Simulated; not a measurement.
# V_O (+1) in a 81-atom cell of Li2O (Fm-3m)

How does the lattice of Li2O (Fm-3m) respond to V_O at charge +1, and which states lie at the filling edge? The model is a cell of 81 host atoms with 1 O taken out.

Calculated with an electronic-structure code; plane-wave PAW DFT, PBEsol; relaxation and single points of a defect supercell at fixed charge in a uniform background.

## 1. The starting structure

The cell holds 80 atoms: 54 Li and 26 O. Cell: a = 9.712 Å, b = 9.712 Å, c = 9.712 Å, α = 60.0°, β = 60.0°, γ = 60.0°. It derives from Li2O (space group Fm-3m). Nearest the centre at fractional (0.667, 0.333, 0.667): Li62 at 1.98 Å, Li58 at 1.98 Å, Li44 at 1.98 Å, Li40 at 1.98 Å, Li31 at 1.98 Å, Li34 at 1.98 Å, Li71 at 1.98 Å, Li68 at 1.98 Å. The cell carries charge +1.

The host's dielectric constants go in as inputs: 2.94 for the electrons alone, 7.44 with the ions, from a response run on this crystal (DFPT, PBEsol) at that run's own cell.

The cell's shortest repeat is 9.7 Å.

Spin is on, and the cell's moment is fixed at 1 μB.

## 2. Geometry, PBEsol

Each atom starts 0.05 Å or so off its site in a random direction: a symmetric start keeps its symmetry, and would miss off-centre moves and Jahn–Teller distortions. Forces are taken at one point at (¼, ¼, ¼). The cell holds 1 electron fewer than the neutral one, with a uniform background that keeps it neutral on the whole. The electron count is odd, so at least one spin is unpaired; this run locks the moment at 1 μB.

The input, qp1_M1.relax/input.yaml:

```yaml
crystal:
  lattice:
    - [0.0, 6.86718926, 6.86718926]
    - [6.86718926, 0.0, 6.86718926]
    - [6.86718926, 6.86718926, 0.0]
  atoms:
    - { symbol: Li, position: [0.25, 0.25, 0.25] }
    - { symbol: Li, position: [0.08333333, 0.08333333, 0.08333333] }
    - { symbol: O, position: [0.0, 0.0, 0.0] }
    - { symbol: Li, position: [0.25, 0.25, 0.58333333] }
    - { symbol: Li, position: [0.08333333, 0.08333333, 0.41666667] }
    - { symbol: O, position: [0.0, 0.0, 0.33333333] }
    - { symbol: Li, position: [0.25, 0.25, 0.91666667] }
    - { symbol: Li, position: [0.08333333, 0.08333333, 0.75] }
    - { symbol: O, position: [0.0, 0.0, 0.66666667] }
    - { symbol: Li, position: [0.25, 0.58333333, 0.25] }
    - { symbol: Li, position: [0.08333333, 0.41666667, 0.08333333] }
    - { symbol: O, position: [0.0, 0.33333333, 0.0] }
    - { symbol: Li, position: [0.25, 0.58333333, 0.58333333] }
    - { symbol: Li, position: [0.08333333, 0.41666667, 0.41666667] }
    - { symbol: O, position: [0.0, 0.33333333, 0.33333333] }
    - { symbol: Li, position: [0.25, 0.58333333, 0.91666667] }
    - { symbol: Li, position: [0.08333333, 0.41666667, 0.75] }
    - { symbol: O, position: [0.0, 0.33333333, 0.66666667] }
    - { symbol: Li, position: [0.25, 0.91666667, 0.25] }
    - { symbol: Li, position: [0.08333333, 0.75, 0.08333333] }
    - { symbol: O, position: [0.0, 0.66666667, 0.0] }
    - { symbol: Li, position: [0.25, 0.91666667, 0.58333333] }
    - { symbol: Li, position: [0.08333333, 0.75, 0.41666667] }
    - { symbol: O, position: [0.0, 0.66666667, 0.33333333] }
    - { symbol: Li, position: [0.25, 0.91666667, 0.91666667] }
    - { symbol: Li, position: [0.08333333, 0.75, 0.75] }
    - { symbol: O, position: [0.0, 0.66666667, 0.66666667] }
    - { symbol: Li, position: [0.58333333, 0.25, 0.25] }
    - { symbol: Li, position: [0.41666667, 0.08333333, 0.08333333] }
    - { symbol: O, position: [0.33333333, 0.0, 0.0] }
    - { symbol: Li, position: [0.58333333, 0.25, 0.58333333] }
    - { symbol: Li, position: [0.41666667, 0.08333333, 0.41666667] }
    - { symbol: O, position: [0.33333333, 0.0, 0.33333333] }
    - { symbol: Li, position: [0.58333333, 0.25, 0.91666667] }
    - { symbol: Li, position: [0.41666667, 0.08333333, 0.75] }
    - { symbol: O, position: [0.33333333, 0.0, 0.66666667] }
    - { symbol: Li, position: [0.58333333, 0.58333333, 0.25] }
    - { symbol: Li, position: [0.41666667, 0.41666667, 0.08333333] }
    - { symbol: O, position: [0.33333333, 0.33333333, 0.0] }
    - { symbol: Li, position: [0.58333333, 0.58333333, 0.58333333] }
    - { symbol: Li, position: [0.41666667, 0.41666667, 0.41666667] }
    - { symbol: O, position: [0.33333333, 0.33333333, 0.33333333] }
    - { symbol: Li, position: [0.58333333, 0.58333333, 0.91666667] }
    - { symbol: Li, position: [0.41666667, 0.41666667, 0.75] }
    - { symbol: O, position: [0.33333333, 0.33333333, 0.66666667] }
    - { symbol: Li, position: [0.58333333, 0.91666667, 0.25] }
    - { symbol: Li, position: [0.41666667, 0.75, 0.08333333] }
    - { symbol: O, position: [0.33333333, 0.66666667, 0.0] }
    - { symbol: Li, position: [0.58333333, 0.91666667, 0.58333333] }
    - { symbol: Li, position: [0.41666667, 0.75, 0.41666667] }
    - { symbol: O, position: [0.33333333, 0.66666667, 0.33333333] }
    - { symbol: Li, position: [0.58333333, 0.91666667, 0.91666667] }
    - { symbol: Li, position: [0.41666667, 0.75, 0.75] }
    - { symbol: O, position: [0.33333333, 0.66666667, 0.66666667] }
    - { symbol: Li, position: [0.91666667, 0.25, 0.25] }
    - { symbol: Li, position: [0.75, 0.08333333, 0.08333333] }
    - { symbol: O, position: [0.66666667, 0.0, 0.0] }
    - { symbol: Li, position: [0.91666667, 0.25, 0.58333333] }
    - { symbol: Li, position: [0.75, 0.08333333, 0.41666667] }
    - { symbol: O, position: [0.66666667, 0.0, 0.33333333] }
    - { symbol: Li, position: [0.91666667, 0.25, 0.91666667] }
    - { symbol: Li, position: [0.75, 0.08333333, 0.75] }
    - { symbol: O, position: [0.66666667, 0.0, 0.66666667] }
    - { symbol: Li, position: [0.91666667, 0.58333333, 0.25] }
    - { symbol: Li, position: [0.75, 0.41666667, 0.08333333] }
    - { symbol: O, position: [0.66666667, 0.33333333, 0.0] }
    - { symbol: Li, position: [0.91666667, 0.58333333, 0.58333333] }
    - { symbol: Li, position: [0.75, 0.41666667, 0.41666667] }
    - { symbol: O, position: [0.66666667, 0.33333333, 0.33333333] }
    - { symbol: Li, position: [0.91666667, 0.58333333, 0.91666667] }
    - { symbol: Li, position: [0.75, 0.41666667, 0.75] }
    - { symbol: Li, position: [0.91666667, 0.91666667, 0.25] }
    - { symbol: Li, position: [0.75, 0.75, 0.08333333] }
    - { symbol: O, position: [0.66666667, 0.66666667, 0.0] }
    - { symbol: Li, position: [0.91666667, 0.91666667, 0.58333333] }
    - { symbol: Li, position: [0.75, 0.75, 0.41666667] }
    - { symbol: O, position: [0.66666667, 0.66666667, 0.33333333] }
    - { symbol: Li, position: [0.91666667, 0.91666667, 0.91666667] }
    - { symbol: Li, position: [0.75, 0.75, 0.75] }
    - { symbol: O, position: [0.66666667, 0.66666667, 0.66666667] }
  host:
    repeats: [3, 3, 3]
    atoms:
      - { symbol: Li, position: [0.75, 0.75, 0.75] }
      - { symbol: Li, position: [0.25, 0.25, 0.25] }
      - { symbol: O, position: [0.0, 0.0, 0.0] }
total_charge: 1
basis:
  ecutwfc: 420
  xc_grid: 2
hamiltonian:
  xc: pbesol
  pseudopotentials: { kind: paw, paw: { folder: soft_1 }, xc_functional: pbe }
kpoints:
  mp_grid: { grid: [1, 1, 1], shift: [0.25, 0.25, 0.25] }
magnetization:
  spin_polarized: true
  initial_magnetization: 1
  spin_locking: { lock_magnetization: hard }
scf:
  occupations: { method: fixed }
  max_iter: 100
output:
  forces: true
  charged_corrections:
    epsilon: 2.94
    static_epsilon: 7.44
    defect_position: [0.666667, 0.333333, 0.666667]
relax:
  f_tol: 0.02
  max_steps: 80
  random_displacement: { amplitude: 0.05, seed: 5459 }
checkpoint:
  write: "../qp1_M1.relax.run"
  compress: false
  write_wavefunctions: true
  write_every: 100000
```

On the command line:

```
dft run input.yaml --threads 4 --pin off --max-ram 7536MiB --backend cpu --events-out ev --progress --plain --runs-dir out
```

Numbers of over 12 decimals in the logs are rounded to 6 here.

Log:

```text
[... repeated set-up lines and file paths are left out, and long positions are rounded to six places ...]
Engine: dft, aarch64-unknown-linux-gnu
Pseudopotentials: kind: paw
Pseudopotential: Li, paw, valence charge 3, recommended cutoff 420 eV (normal), soft_1/Li.paw
Pseudopotential: O, paw, valence charge 6, recommended cutoff 420 eV (normal), soft_1/O.paw
Functional definition: PBEsol
  exchange = pbesol_x
  correlation = pbesol_c
Crystal: 80 atoms, lattice volume = 647.690 Å³
Basis set: ecut = 420 eV, 12627 PW (Γ), exchange–correlation on 144×144×144 points (8 copies of the dense FFT grid, shifted against one another)
Bands: 239, of which v1, the nominal top of the filled ones, is band 159 counted from 1 (158 counted from 0)
Symmetry: 1 space group operations
k-points: 1
Non-local potential: Li, projectors of the file, l = 0: 3, l = 1: 2, l = 2: 1
Non-local potential: O, projectors of the file, l = 0: 2, l = 1: 2, l = 2: 1
PAW form: soft (Blöchl's): semilocal exchange-correlation on the pseudo side does not see the compensation charge
PAW frozen core: O, regenerated for the run's functional, and the local potential with it (the file was generated under x = pbe(κ = 0.804, μ = 0.219515), c = pbe(β = 0.066725))
PAW one-centre angular grid: Li, 110 points (default); XC on 64 Gauss nodes
PAW one-centre angular grid: O, 110 points (default); XC on 64 Gauss nodes
Initial density: superposition of atomic densities (chi_scale 0.1, normalization cell, long waves kept (reshape's long-wave potential 0.39 eV rms))
Starting moments: Σ|m| = 1 μB on 80 of 80 sites
Initial wavefunctions: pseudopotential atomic-orbital guess
Functional: x = pbesol(κ = 0.804, μ = 0.123457), c = pbesol(β = 0.046)
SCF iter   1: F=—  HF=-25624.008651 eV  |F-HF|=—  |Δ(HF+E_count)|=         —  Δρ=2.67e-2 (↑2.41e-2 ↓2.67e-2)  dr2=1.10e1  dr2_m=7.81e-2  M=1.000 μB ∫|m|=1.019 μB  β_m=0.30  ethr=3.10e-3  ⟨swp⟩=4.0  Hψ=1462  notcnv=0  defer=150
preconditioner: auto → Resta (q_TF=auto, 2.422 Å⁻¹)  ε∞=2.9  [insulator: Δε(μ)=1.034 eV  Ē_g=15.319 eV  n_scr=168 (ndim 8)  ℏωp=21.1 eV  f_vac=0.000  ε∞_Penn≈2.9]
spin=Collinear: Resta preconditioning applied to the charge; magnetization (m = ρ↑ − ρ↓) channel mixes plain (no charge-response kernel on spin).
SCF iter   2: F=—  HF=-25624.064737 eV  |F-HF|=—  |Δ(HF+E_count)|=   5.61e-2  Δρ=1.98e-2 (↑1.79e-2 ↓1.98e-2)  dr2=6.50e0  dr2_m=4.25e-2  M=1.000 μB ∫|m|=1.019 μB  β_m=0.65  ethr=3.10e-3  ⟨swp⟩=1.5  Hψ=497  notcnv=0  defer=154
SCF iter   3: F=—  HF=-25625.665939 eV  |F-HF|=—  |Δ(HF+E_count)|=    1.60e0  Δρ=5.20e-3 (↑5.20e-3 ↓5.06e-3)  dr2=4.80e-1  dr2_m=2.44e-4  M=1.000 μB ∫|m|=1.029 μB  β_m=0.54  ethr=2.05e-3  ⟨swp⟩=3.0  Hψ=496  notcnv=0  defer=152
SCF iter   4: F=—  HF=-25625.579428 eV  |F-HF|=—  |Δ(HF+E_count)|=   8.65e-2  Δρ=1.35e-3 (↑1.29e-3 ↓1.35e-3)  dr2=3.05e-2  dr2_m=2.38e-4  M=1.000 μB ∫|m|=1.030 μB  β_m=0.77  ethr=1.52e-4  ⟨swp⟩=2.5  Hψ=609  notcnv=0  defer=157
SCF iter   5: F=—  HF=-25625.619236 eV  |F-HF|=—  |Δ(HF+E_count)|=   3.98e-2  Δρ=6.80e-4 (↑6.58e-4 ↓6.80e-4)  dr2=8.51e-3  dr2_m=5.80e-6  M=1.000 μB ∫|m|=1.026 μB  β_m=0.71  ethr=9.61e-6  ⟨swp⟩=3.0  Hψ=547  notcnv=0  defer=157
SCF iter   6: F=—  HF=-25625.619214 eV  |F-HF|=—  |Δ(HF+E_count)|=   2.22e-5  Δρ=3.71e-4 (↑3.71e-4 ↓3.71e-4)  dr2=2.64e-3  dr2_m=2.59e-6  M=1.000 μB ∫|m|=1.025 μB  β_m=0.61  ethr=2.68e-6  ⟨swp⟩=2.0  Hψ=691  notcnv=0  defer=157
SCF iter   7: F=—  HF=-25625.619159 eV  |F-HF|=—  |Δ(HF+E_count)|=   5.49e-5  Δρ=1.12e-4 (↑1.12e-4 ↓1.11e-4)  dr2=2.43e-4  dr2_m=3.66e-7  M=1.000 μB ∫|m|=1.025 μB  β_m=0.80  ethr=8.32e-7  ⟨swp⟩=2.0  Hψ=539  notcnv=0  defer=157
SCF iter   8: F=—  HF=-25625.619213 eV  |F-HF|=—  |Δ(HF+E_count)|=   5.35e-5  Δρ=3.85e-5 (↑3.81e-5 ↓3.85e-5)  dr2=2.99e-5  dr2_m=2.47e-8  M=1.000 μB ∫|m|=1.024 μB  β_m=0.63  ethr=7.66e-8  ⟨swp⟩=2.0  Hψ=540  notcnv=0  defer=157
SCF iter   9: F=-25625.619211 eV  HF=-25625.619211 eV  |F-HF|=5.26e-7  |Δ(HF+E_count)|=   1.76e-6  Δρ=4.33e-6 (↑4.29e-6 ↓4.33e-6)  dr2=4.01e-7  dr2_m=5.88e-9  M=1.000 μB ∫|m|=1.024 μB  ethr=3.15e-9  ⟨swp⟩=3.0  Hψ=1000  notcnv=0
SCF 1 converged in 9 iterations: F = -25625.619211 eV  dr2 = 4.01e-7
  greatest PAW one-centre occupation: 1.000 electrons in one spin orbital (limit 2), on the Li atom at site 60 (counted from 0), in its partial waves of l = 0
relax step   1: F+E_penalty+E_count = -25625.61921134 eV  Δ(F+E_penalty+E_count) = +0.000e0 eV  max|allowed force component| = 1.119e0 eV/Å  Δτ_max = 0.0000 Å  (9 SCF iters, dr2 threshold 1.00e-5 eV, accepted)
[... the SCF cycles and remarks between the steps are left out from here to the last step ...]
relax step   2: F+E_penalty+E_count = -25626.93779474 eV  Δ(F+E_penalty+E_count) = -1.319e0 eV  max|allowed force component| = 5.710e-1 eV/Å  Δτ_max = 0.1405 Å  (6 SCF iters, dr2 threshold 7.83e-5 eV, accepted)
relax step   3: F+E_penalty+E_count = -25627.35129277 eV  Δ(F+E_penalty+E_count) = -4.135e-1 eV  max|allowed force component| = 1.848e-2 eV/Å  Δτ_max = 0.0907 Å  (7 SCF iters, dr2 threshold 2.04e-5 eV, accepted)
iter 1 solved again at ethr=2.00e-10 eV; its pass at ethr=3.10e-3 eV (dr2=6.35e-7 eV) is discarded
SCF iter   1: F=—  HF=-25627.351292 eV  |F-HF|=—  |Δ(HF+E_count)|=         —  Δρ=6.10e-6 (↑5.48e-6 ↓6.10e-6)  dr2=6.36e-7  dr2_m=2.56e-8  M=1.000 μB ∫|m|=1.022 μB  β_m=0.30  ethr=2.00e-10  ⟨swp⟩=1.0  Hψ=1184  notcnv=0  defer=147
SCF iter   2: F=—  HF=-25627.351293 eV  |F-HF|=—  |Δ(HF+E_count)|=   3.02e-7  Δρ=4.42e-6 (↑3.94e-6 ↓4.42e-6)  dr2=3.49e-7  dr2_m=1.51e-8  M=1.000 μB ∫|m|=1.022 μB  β_m=0.65  ethr=2.00e-10  ⟨swp⟩=2.0  Hψ=351  notcnv=0  defer=147
iter 3 did not close the SCF: its close was put off for a magnetic moment that had not settled (scf_convergence_deferred on its scf_iter line)
SCF iter   3: F=-25627.351293 eV  HF=-25627.351293 eV  |F-HF|=2.79e-8  |Δ(HF+E_count)|=   4.34e-7  Δρ=1.76e-6 (↑1.69e-6 ↓1.76e-6)  dr2=6.90e-8  dr2_m=7.10e-10  M=1.000 μB ∫|m|=1.022 μB  β_m=0.59  ethr=3.15e-11  ⟨swp⟩=2.0  Hψ=1289  notcnv=0
SCF iter   4: F=-25627.351293 eV  HF=-25627.351293 eV  |F-HF|=1.31e-9  |Δ(HF+E_count)|=   3.27e-9  Δρ=3.50e-7 (↑3.18e-7 ↓3.50e-7)  dr2=1.82e-9  dr2_m=1.00e-10  M=1.000 μB ∫|m|=1.022 μB  ethr=2.18e-11  ⟨swp⟩=1.0  Hψ=1020  notcnv=0
SCF 4 converged in 4 iterations: F = -25627.351293 eV  dr2 = 1.82e-9
relax step   4: F+E_penalty+E_count = -25627.35129296 eV  Δ(F+E_penalty+E_count) = -1.873e-7 eV  max|allowed force component| = 1.847e-2 eV/Å  Δτ_max = 0.0000 Å  (4 SCF iters, accepted)
NSCF: frozen V_eff on 1 k-points
the band table was solved once a step of the walk had ended and its energy, with any forces and stress, was formed, with the checks that follow a solve (2324 applications of the Hamiltonian). They found nothing against the state; [...]
SCF converged after 4 iterations
Magnetization: 1.0000 μB (159.0000 up, 158.0000 down)
Absolute magnetization: 1.0200 μB (∫|ρ↑−ρ↓|, with the PAW one-centre terms)
Spin contamination: 0.0024 ħ² per cell (⟨S²⟩ above its minimum at these occupations)
Per-site moments (μB) at R_I (Å): [(0.000725022, 0.815982), (5.707846189556699e-5, 0.811644), (0.000497041, 0.808413), [... 77 left out ...]
Free energy (F): -25627.351293 eV
Harris-Foulkes:  -25627.351293 eV  (|F-HF|=1.31e-9)
Internal energy: -25627.351293 eV  (E = F + TS)
E sigma→0 (E₀):  -25627.351293 eV
Fermi energy:    4.656084 (↑ 4.656084, ↓ 2.791275) eV
--- Per-component energies (eV) ---
  E_band       = -4617.982603
  E_kinetic    = 5351.890538
  E_local      = -15726.800088  (includes V_loc(G=0)·N_el)
  E_nonlocal   = 334.977407
  E_hartree    = 5243.751384
  E_xc         = -2364.351604
  E_vxc        = -3044.079027  (∫ρ·V_xc dr)
  E_paw        = -5307.086984  (= ΣΔE_a)
  E_vpaw       = -2021.510286  (= ΣTr[D̂ρ^β])
  E_aug_tail   = 0.036230  (compensation charges beyond the density's cutoff)
  E_ewald      = -13160.685662
  E_core_change = 0.917486  (= ΣΔE_core)
  E_smearing   = -0.000000  (= −TS)
  E_closure    = -0.000000  (closes the sum)
  E_deformation_potential = 17.603266  (in the stress; not in F)
  Σ components = -25627.351293   (vs F -25627.351293, Δ=0.00e0)
--- Forces (eV/Å), atoms counted from 1 ---
  atom   1  Li     0.00086242    -0.00477637    -0.00550297
  atom   2  Li     0.01058641    -0.00132994     0.01056016
  [... 28 atoms left out ...]
  atom  31  Li     0.00437591     0.00994200     0.00232610
  [... 2 atoms left out ...]
  atom  34  Li    -0.01129753    -0.01262245     0.00112588
  [... 5 atoms left out ...]
  atom  40  Li    -0.01074177     0.00550495    -0.01453882
  [... 3 atoms left out ...]
  atom  44  Li    -0.00094539     0.01086940     0.01361946
  [... 13 atoms left out ...]
  atom  58  Li     0.00158482    -0.01561021    -0.01194986
  [... 3 atoms left out ...]
  atom  62  Li     0.01749026    -0.00403073     0.01395745
  [... 3 atoms left out ...]
  atom  66  O      0.01695561     0.01066990    -0.00031454
  [... 1 atom left out ...]
  atom  68  Li     0.00955008     0.01439410     0.00434964
  [... 2 atoms left out ...]
  atom  71  Li    -0.00611949    -0.00294435    -0.00173378
  [... 8 atoms left out ...]
  atom  80  O      0.01216044    -0.00196763     0.01180140
  max |Σ_I F_I| component: 1.15e-5 eV/Å
--- Charged-cell corrections in eV (Makov–Payne, q = +1.000 e, ε = 7.440) ---
  F (periodic)     = -25627.351293  (uncorrected; the corrections below are reported, never added to it)
  E_corr1          = +0.323047  (monopole, q²α_M/2εL)
  F Makov-Payne    = -25627.028246  (F + E_corr1; no measured alignment; for a localised charge, not one spread in a band: unchecked)
  no potential alignment in this run, which stands beside a crystal: run the host's input off dft write-host-input, and read the two finished runs by dft place-levels (neither reads a slab, a wire or a sheet, whose cell leaves a vacuum)
--- Band table (eV) ---
  k-point 0 ↑: bands = ["-39.4872", "-39.4586", "-39.4481", "-39.4474", [... 231 left out ...] "15.9304", "16.0376", "16.1190", "16.1210"]
  k-point 0 ↓: bands = ["-39.4635", "-39.4355", "-39.4236", "-39.4230", [... 231 left out ...] "16.0315", "16.0439", "16.1341", "16.1671"]
--- Relaxed structure (4 steps of the walk, 4 accepted, 0 SCFs on fresh bases) ---
  F+E_penalty+E_count = -25627.35129296 eV   max|allowed force component| = 1.847e-2 eV/Å
  atoms:
    - { symbol: Li, position: [0.250025, 0.248917, 0.250888] }
    - { symbol: Li, position: [0.083693, 0.080644, 0.084679] }
    [... 28 atoms left out ...]
    - { symbol: Li, position: [0.575110, 0.242016, 0.575944] }
    [... 2 atoms left out ...]
    - { symbol: Li, position: [0.575337, 0.241923, 0.940018] }
    [... 5 atoms left out ...]
    - { symbol: Li, position: [0.575122, 0.606150, 0.576088] }
    [... 3 atoms left out ...]
    - { symbol: Li, position: [0.393319, 0.423897, 0.758007] }
    [... 13 atoms left out ...]
    - { symbol: Li, position: [0.939194, 0.242019, 0.576266] }
    [... 3 atoms left out ...]
    - { symbol: Li, position: [0.757295, 0.059835, 0.758008] }
    [... 3 atoms left out ...]
    - { symbol: O, position: [0.666308, 0.332905, 4.338793741787139e-6] }
    [... 1 atom left out ...]
    - { symbol: Li, position: [0.756871, 0.423886, 0.394452] }
    [... 2 atoms left out ...]
    - { symbol: Li, position: [0.757083, 0.424017, 0.758123] }
    [... 8 atoms left out ...]
    - { symbol: O, position: [0.666248, 0.665870, 0.667186] }
```

Elapsed: 63 s, on 4 threads of Arm Neoverse V1, shared host; peak memory 2 GiB.

The steps of the relaxation:

```
step  energy less that of the first step (eV)  largest force component (eV/Å)
   1                                   0.0000                          1.1195
   2                                  -1.3186                          0.5710
   3                                  -1.7321                          0.0185
   4                                  -1.7321                          0.0185
```

The atoms that moved most (Å, from the sites as typed, ahead of the random displacement, the mean shift of all atoms taken out):

```
atom      dx      dy      dz  length
Li31  -0.106  -0.107  -0.106   0.184
Li62  -0.107   0.105  -0.106   0.184
Li40   0.106  -0.106   0.106   0.184
Li58  -0.104   0.106   0.105   0.182
Li71   0.106   0.105   0.105   0.182
Li34   0.104   0.106  -0.105   0.182
Li44   0.104  -0.105  -0.105   0.181
Li68  -0.104  -0.105   0.102   0.180
```

The largest force component ends at 0.0185 eV/Å, within the tolerance of 0.02 eV/Å. The energy fell by 1.73 eV, counted from the randomly displaced start.

The atoms nearest to the centre after the run:

```
atom  distance (Å)
Li68         2.159
Li58         2.161
Li71         2.161
Li40         2.163
Li44         2.168
Li34         2.168
Li62         2.169
Li31         2.170
```

(Continued in part 2 of 2.)

[Logs are printed without paths, hosts, clocks, repeated set-up lines and the standing remarks that a program may print on its own settings, such as how far it seeks lower states.]

[Hosts, paths, dates, database ids (printed as entryN), source tags and the programs' standing remarks are cut or masked in the printed files.]

[A defect's name tells the site on which it was built; relaxed atoms can leave that site.]

[For some hosts the program warned that the k-mesh of the response run may be too coarse for force constants and the static dielectric constant; such warnings are not shown here.]
